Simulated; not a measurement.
# Charge state 0 of O_i (6-fold void) in ZrO2 (P2_1/c)

One charge state (0) of a self-interstitial in ZrO2 (P2_1/c), run in a cell of 96 host atoms with 1 O put in.

Calculated with an electronic-structure code; plane-wave PAW DFT, r2SCAN; relaxation and single points of a defect supercell.

### Step 1. The structure

The cell holds 97 atoms: 32 Zr and 65 O. Cell: a = 10.304 Å, b = 10.454 Å, c = 10.658 Å, α = 90.0°, β = 99.4°, γ = 90.0°. It derives from ZrO2 (space group P2_1/c). Nearest the centre at fractional (0.042, 0.491, 0.255): O97 at 0.00 Å, Zr28 at 2.04 Å, O59 at 2.04 Å, O30 at 2.04 Å, O29 at 2.04 Å, O60 at 2.07 Å, O8 at 2.25 Å, Zr49 at 2.57 Å.

The host's dielectric constants go in as inputs: principal values (4.99, 5.46, 5.48) for the electrons alone, principal values (17.55, 22.75, 24.92) with the ions, computed on the host (DFPT, PBEsol, on the r2SCAN cell), and a cell off the functional's own equilibrium shifts the ionic part.

The cell's shortest repeat is 10.3 Å.

Spin is on, and the cell's moment is fixed at 2 μB.

### Step 2. Relaxation, r2SCAN

Each atom starts 0.05 Å or so off its site in a random direction. Forces are taken at one point at (¼, ¼, ¼). The moment is locked at 2 μB to get this spin state; other moments, where tried, are runs of their own.

Input file q0_M2.relax/input.yaml:

```yaml
crystal:
  lattice:
    - [5.15224347, 0.0, 0.0017641]
    - [0.0, 5.22701853, 0.0]
    - [-0.87177069, 0.0, 5.25741767]
  atoms:
    - { symbol: Zr, position: [0.72385629, 0.95788826, 0.79024022] }
    - { symbol: Zr, position: [0.72385629, 0.54211174, 0.29024022] }
    - { symbol: Zr, position: [0.27614371, 0.45788826, 0.70975978] }
    - { symbol: Zr, position: [0.27614371, 0.04211174, 0.20975978] }
    - { symbol: O, position: [0.06920478, 0.16631111, 0.84402482] }
    - { symbol: O, position: [0.06920478, 0.33368889, 0.34402482] }
    - { symbol: O, position: [0.55039683, 0.25737203, 0.02209313] }
    - { symbol: O, position: [0.44960317, 0.75737203, 0.47790687] }
    - { symbol: O, position: [0.55039683, 0.24262797, 0.52209313] }
    - { symbol: O, position: [0.44960317, 0.74262797, 0.97790687] }
    - { symbol: O, position: [0.93079522, 0.66631111, 0.65597518] }
    - { symbol: O, position: [0.93079522, 0.83368889, 0.15597518] }
  supercell: [2, 2, 2]
  defects:
    - { interstitial: { symbol: O, position: [0.042245, 0.490765, 0.254874] } }
basis:
  ecutwfc: 500
  xc_grid: 2
hamiltonian:
  xc: r2scan
  pseudopotentials: { kind: paw, paw: { folder: soft_1 } }
kpoints:
  mp_grid: { grid: [1, 1, 1], shift: [0.25, 0.25, 0.25] }
magnetization:
  spin_polarized: true
  initial_magnetization: 2
  spin_locking: { lock_magnetization: hard }
scf:
  occupations: { method: fixed }
  max_iter: 60
output:
  forces: true
  charged_corrections:
    epsilon: [[5.41, 0.0, 0.17], [0.0, 5.46, 0.0], [0.17, 0.0, 5.06]]
    static_epsilon: [[24.57, 0.0, 1.56], [0.0, 22.75, 0.0], [1.56, 0.0, 17.9]]
relax:
  f_tol: 0.02
  max_steps: 80
  random_displacement: { amplitude: 0.05, seed: 2531 }
checkpoint:
  write: "../q0_M2.relax.run"
  compress: false
  write_wavefunctions: true
  write_every: 100000
```

Command:

```
$ dft run input.yaml --threads 32 --pin off --max-ram 56524MiB --backend cuda --events-out ev --progress --plain --runs-dir out --max-vram 78GiB
```

The log of the run:

```text
Warning: This run holds its total moment fixed (magnetization.spin_locking.lock_magnetization: hard) and mixes its density by anderson or broyden (scf.mixing.algorithm, typed or taken by auto). Slabs  [...]
Engine: dft, aarch64-unknown-linux-gnu
[...]
Pseudopotential: Zr, paw, valence charge 12, recommended cutoff 500 eV (meta_gga), soft_1/Zr.paw
Pseudopotential: O, paw, valence charge 6, recommended cutoff 500 eV (meta_gga), soft_1/O.paw
Functional definition: r2SCAN
[...]
Crystal: 97 atoms, lattice volume = 1132.759 Å³
Basis set: ecut = 500 eV, 28759 PW (Γ), exchange–correlation on 160×160×160 points (8 copies of the dense FFT grid, shifted against one another)
Bands: 485, of which v1, the nominal top of the filled ones, is band 387 counted from 1 (386 counted from 0)
[...]
spin=Collinear: Resta preconditioning applied to the charge; magnetization (m = ρ↑ − ρ↓) channel mixes plain (no charge-response kernel on spin).
SCF iter   2: F=—  HF=-171379.854005 eV  |F-HF|=—  |Δ(HF+E_count)|=    2.35e0  Δρ=2.64e-2 (↑2.64e-2 ↓2.30e-2)  dr2=2.18e1  dr2_τ=5.47e-1  dr2_m=8.27e-1  M=2.000 μB ∫|m|=2.205 μB  β_m=1.20  ethr=3.10e- [...]
[...]
SCF iter  13: F=-171384.126843 eV  HF=-171384.126840 eV  |F-HF|=2.54e-6  |Δ(HF+E_count)|=   7.20e-6  Δρ=1.32e-5 (↑1.27e-5 ↓1.32e-5)  dr2=5.03e-6  dr2_τ=1.07e-7  dr2_m=2.21e-8  M=2.000 μB ∫|m|=2.212 μB [...]
SCF 1 converged in 13 iterations: F = -171384.126843 eV  dr2 = 5.03e-6
[...]
relax step   1: F+E_penalty+E_count = -171384.12684304 eV  Δ(F+E_penalty+E_count) = +0.000e0 eV  max|allowed force component| = 2.511e0 eV/Å  Δτ_max = 0.0000 Å  (13 SCF iters, dr2 threshold 1.00e-5 eV [...]
[...]
relax step   6: F+E_penalty+E_count = -171387.78172006 eV  Δ(F+E_penalty+E_count) = -1.563e-3 eV  max|allowed force component| = 1.478e-2 eV/Å  Δτ_max = 0.0092 Å  (9 SCF iters, accepted)
[...]
SCF converged after 2 iterations
[...]
```

Elapsed: 12 s, on 1 × NVIDIA GB200 with 32 threads of Arm Neoverse V2, shared host; peak memory 3.1 GiB.

Step by step:

| step | energy less that of the first step (eV) | largest force component (eV/Å) |
| --- | --- | --- |
| 1 | 0.0000 | 2.5106 |
| 2 | -2.9745 | 1.0455 |
| 3 | -3.5368 | 0.7992 |
| 4 | -3.6254 | 0.2842 |
| 5 | -3.6533 | 0.0473 |
| 6 | -3.6549 | 0.0148 |

The atoms that moved most (Å, from the sites as typed, ahead of the random displacement):

| atom | dx | dy | dz | length |
| --- | --- | --- | --- | --- |
| O97 | -0.416 | 0.103 | -0.041 | 0.431 |
| O30 | 0.095 | 0.190 | -0.123 | 0.245 |
| O59 | -0.087 | -0.191 | 0.121 | 0.242 |
| O29 | -0.068 | 0.177 | 0.143 | 0.237 |
| O60 | 0.072 | -0.171 | -0.134 | 0.229 |
| O5 | 0.040 | -0.058 | -0.005 | 0.070 |
| O8 | 0.052 | -0.043 | 0.003 | 0.067 |
| O84 | -0.031 | 0.055 | 0.005 | 0.064 |

The largest force component ends at 0.0148 eV/Å, within the tolerance of 0.02 eV/Å. The energy fell by 3.65 eV, counted from the randomly displaced start.

Neighbours of O97 at the end:

| atom | distance (Å) |
| --- | --- |
| O29 | 2.203 |
| O60 | 2.216 |
| O30 | 2.226 |
| Zr49 | 2.231 |
| Zr28 | 2.232 |
| O59 | 2.233 |
| O8 | 2.720 |
| O81 | 2.722 |

### Step 3. Levels and charges at this geometry

Defect states can disperse in a cell of this size, so the energy is taken again at a 2×2×2 shifted mesh, on the relaxed structure. This run also reports how far each state near the gap is spread, and the spin density at the nuclei.

The sampling is now a 2×2×2 shifted mesh.

Input file q0_M2.point/input.yaml:

```yaml
crystal:
  checkpoint: "../q0_M2.relax.run"
  host: checkpoint
basis:
  ecutwfc: 500
  xc_grid: 2
hamiltonian:
  xc: r2scan
  pseudopotentials: { kind: paw, paw: { folder: soft_1 } }
kpoints:
  mp_grid: { grid: [2, 2, 2], shift: [0.5, 0.5, 0.5] }
magnetization:
  spin_polarized: true
  initial_magnetization: 2
  spin_locking: { lock_magnetization: hard }
scf:
  occupations: { method: fermi_dirac, width: 0.01 }
  max_iter: 60
output:
  forces: true
  eigenvalues: true
  charged_corrections:
    epsilon: [[5.41, 0.0, 0.17], [0.0, 5.46, 0.0], [0.17, 0.0, 5.06]]
    static_epsilon: [[24.57, 0.0, 1.56], [0.0, 22.75, 0.0], [1.56, 0.0, 17.9]]
    defect_position: [0.042245, 0.490765, 0.254874]
  eigenstates: { localisation: true }
  populations: true
  efg: {}
  band_densities: [{ bands: [v1, v1] }, { bands: [c1, c1] }]
  write_density: true
  write_potential: true
  volumetric_format: npy
  elf: true
checkpoint:
  read: "../q0_M2.relax.run"
  write: "../q0_M2.point.run"
  compress: false
  write_wavefunctions: false
  write_every: 100000
```

The log of the run:

```text
[...]
crystal.checkpoint: the structure is that of <dir>, a `relax` run, at its step 6: its result, under r2scan at a charge of 0 e; 97 atoms read, 0 with a starting moment; crystal.structure_sha256 for thi [...]
Zr: output.efg is read without spin–orbit coupling, which moves field gradients at and beside such atoms by some per cent and up to a factor of two; PAW files take it under magnetization.noncollinear  [...]
[...]
Crystal: 97 atoms, lattice volume = 1132.759 Å³
Basis set: ecut = 500 eV, 28759 PW (Γ), exchange–correlation on 160×160×160 points (8 copies of the dense FFT grid, shifted against one another)
[...]
k-points: 4 of 8 (time reversal used)
[...]
SCF iter   1: F=—  HF=-171387.773436 eV  |F-HF|=—  |Δ(HF+E_count)|=         —  Δρ=2.94e-5 (↑2.12e-5 ↓2.94e-5)  dr2=1.42e-5  dr2_τ=2.62e-7  dr2_m=1.36e-6  M=2.000 μB ∫|m|=2.336 μB  β_m=1.20  ethr=7.16e [...]
[...]
SCF 1 converged in 5 iterations: F = -171387.773959 eV  dr2 = 5.15e-8
[...]
SCF converged after 5 iterations
[...]
--- Löwdin populations: 97 sites ---
[...]
spilling = 0.004133 (of n_electrons = 774.000000)
--- Band densities, each state counted as filled ---
[...]
```

Elapsed: 12 s, on 1 × NVIDIA GB200 with 32 threads; peak memory 4 GiB.

Under r2SCAN at a 2×2×2 shifted mesh the largest force component on this structure is 0.02 eV/Å.

From eigenstates.tsv, first k-point; energies on the run's zero. The participation number counts the atoms that a state is spread over, of 97; bands count from 0.

| spin | band | energy (eV) | occupation | participation | largest share on | share |
| --- | --- | --- | --- | --- | --- | --- |
| down | 380 | 9.693 | 1.00 | 39.1 | O59 | 0.07 |
| down | 381 | 9.734 | 1.00 | 44.5 | O60 | 0.05 |
| down | 382 | 9.768 | 1.00 | 63.5 | O11 | 0.03 |
| down | 383 | 9.825 | 1.00 | 44.6 | O83 | 0.04 |
| down | 384 | 9.993 | 1.00 | 23.7 | O12 | 0.05 |
| down | 385 | 10.031 | 1.00 | 23.8 | O5 | 0.07 |
| down | 386 | 11.787 | 0.00 | 3.6 | O97 | 0.49 |
| down | 387 | 12.318 | 0.00 | 2.9 | O97 | 0.56 |
| down | 388 | 14.403 | 0.00 | 62.5 | Zr13 | 0.03 |
| down | 389 | 14.500 | 0.00 | 63.9 | Zr27 | 0.03 |
| down | 390 | 14.560 | 0.00 | 54.4 | Zr49 | 0.05 |
| up | 382 | 9.739 | 1.00 | 57.6 | O78 | 0.04 |
| up | 383 | 9.764 | 1.00 | 39.0 | O47 | 0.04 |
| up | 384 | 9.832 | 1.00 | 22.9 | O29 | 0.09 |
| up | 385 | 9.993 | 1.00 | 21.9 | O65 | 0.06 |
| up | 386 | 10.043 | 1.00 | 16.0 | O29 | 0.12 |
| up | 387 | 10.081 | 1.00 | 7.1 | O30 | 0.21 |
| up | 388 | 14.401 | 0.00 | 62.6 | Zr13 | 0.03 |
| up | 389 | 14.496 | 0.00 | 63.9 | Zr27 | 0.03 |
| up | 390 | 14.560 | 0.00 | 56.1 | Zr49 | 0.05 |
| up | 391 | 14.680 | 0.00 | 60.0 | Zr52 | 0.03 |
| up | 392 | 14.740 | 0.00 | 58.1 | Zr40 | 0.04 |

Under r2SCAN at the first k-point of a 2×2×2 shifted mesh, the highest filled state is spin up, spread over 7 of 97 atoms, and the lowest empty one, 1.71 eV above it, is spin down, spread over 4 of 97 atoms.

The largest moments in the atoms' spheres: O97 1.15, O30 0.21, O59 0.20, O29 0.20, O60 0.19, O42 0.01 μB.

Contact couplings A = (2/3) μ0 ge μB gN μN ρs / (2S h), for each element's most abundant magnetic isotope:

| atom | isotope | distance from the centre (Å) | contact spin density (e/Å³) | A (MHz) |
| --- | --- | --- | --- | --- |
| O97 | 17O | 0.43 | 1.14 | -51.4 |
| O29 | 17O | 2.26 | 0.496 | -22.3 |
| O60 | 17O | 2.24 | 0.470 | -21.1 |
| O30 | 17O | 2.27 | 0.410 | -18.4 |
| O59 | 17O | 2.28 | 0.399 | -17.9 |
| Zr49 | 91Zr | 2.53 | -0.327 | 10.1 |
| Zr28 | 91Zr | 1.99 | -0.325 | 10.0 |
| Zr27 | 91Zr | 2.88 | -0.107 | 3.3 |
| Zr50 | 91Zr | 3.11 | -0.0998 | 3.1 |
| Zr74 | 91Zr | 3.60 | -0.0674 | 2.1 |

From the caveats of place-levels on the r2SCAN run of this state at a 2×2×2 shifted mesh, each cut to its opening words:

- charge 0 (2 μB): flagged: stability check not made

### Step 4. What came out

| Item | Value |
| --- | --- |
| charge | 0 |
| total moment | 2.00 μB, locked in the input |
| energy over the lowest state of this charge, uncorrected | 1.03 eV |
| energy gained in the first finished relaxation of this state as set up | 3.65 eV, from the start as set up |
| largest displacement from the places given at the start | 0.43 Å |
| neighbours of O97 | O 2.20, O 2.22, O 2.23, Zr 2.23, Zr 2.23, O 2.23 Å |
| highest filled state at the first k-point | spin up, spread over 7 of 97 atoms |
| lowest empty state at the first k-point | 1.71 eV above it, spin down, spread over 4 of 97 atoms |
| largest moment in an atom's sphere | 1.15 μB on O97 |
| largest contact hyperfine coupling | -51 MHz (17O, O97) |

What this shows: At charge 0 the cell relaxes by 3.65 eV from its start (a figure that depends in part on that start) in its first finished relaxation; after the last one (r2SCAN) atoms stand up to 0.43 Å from the places given at the start; at the first k-point the highest filled state is spread over 7 of 97 atoms and the lowest empty one lies 1.71 eV above it. place-levels (r2SCAN) holds charge 0 at 0 μB (lowest) and 2 μB (1.03 eV over the lowest), and puts (+1/0) at 0.37 eV and (0/−1) at 2.00 eV (no change of the lowest state) above the valence top, with a gap of 4.16 eV. Another run of this charge, with another spin or start, lies 1.03 eV lower under r2SCAN at a 2×2×2 shifted mesh, so this is not the ground state. The energy fell by 3.655 eV from the randomly displaced start; against the sites as typed, O97 ends farthest off, by 0.43 Å. Limits: r2SCAN makes the gap too small and tends to spread out bound carriers.

[Logs are printed without paths, hosts, clocks, repeated set-up lines and the standing remarks that a program may print on its own settings, such as how far it seeks lower states.]

[Hosts, paths, dates, database ids (printed as entryN), source tags and the programs' standing remarks are cut or masked in the printed files.]

[A defect's name tells the site on which it was built; relaxed atoms can leave that site.]

[For some hosts the program warned that the k-mesh of the response run may be too coarse for force constants and the static dielectric constant; such warnings are not shown here.]
